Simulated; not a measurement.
Entries from a set of simulations; values are calculated unless marked as measured.

```xyz
2
Lattice="0.000 2.726 2.726 2.726 0.000 2.726 2.726 2.726 0.000" Properties=species:S:1:pos:R:3 pbc="T T T" subject="Quasi-harmonic thermodynamics of AlP (F-43m)" method="DFT PBE+D3(BJ), scalar-relativistic, plane waves, PAW" program="unnamed code" settings_of_one_run="cutoff 487.2 eV, 8×8×8 k-mesh, fixed occupations, highest temperature 800 K, 4×4×4 q-mesh" cost="4 runs, 2.7 min in all on 4 threads of Intel Xeon Platinum 8488C (Sapphire Rapids), shared host (the runs of this entry)" notes="The database entry behind the starting cell differs from later determinations by our own check (0.1 to 0.3 % short, probably kX units). The program’s warnings: phonon interpolation lacks quadrupole term and thermal expansion settings." settings_of_these_figures="PBE+D3(BJ), 487.2 eV, k 8×8×8, q 4×4×4" volume_expansion_coefficient_at_298_k="8.783 1e-6/K" c_p_at_298_k="20.51 J/mol-atom/K" entropy_at_298_k="20.96 J/mol-atom/K" isothermal_bulk_modulus_at_298_k="85.53 GPa" grueneisen_parameter_at_298_k="0.4500" volume_at_298_k="20.37 Å³/atom" principal_linear_expansion_coefficients_at_298_k="2.928, 2.928, 2.928 1e-6/K"
Al    0.000    0.000    0.000
P     1.363    1.363    1.363
```

[Logs are printed without paths, hosts, clocks, repeated set-up lines and the standing remarks that a program may print on its own settings, such as how far it seeks lower states.]

[Hosts, paths, dates, database ids (printed as entryN), source tags and the programs' standing remarks are cut or masked in the printed files.]

[A step with changed settings may run another functional than the one named; its input shows which.]
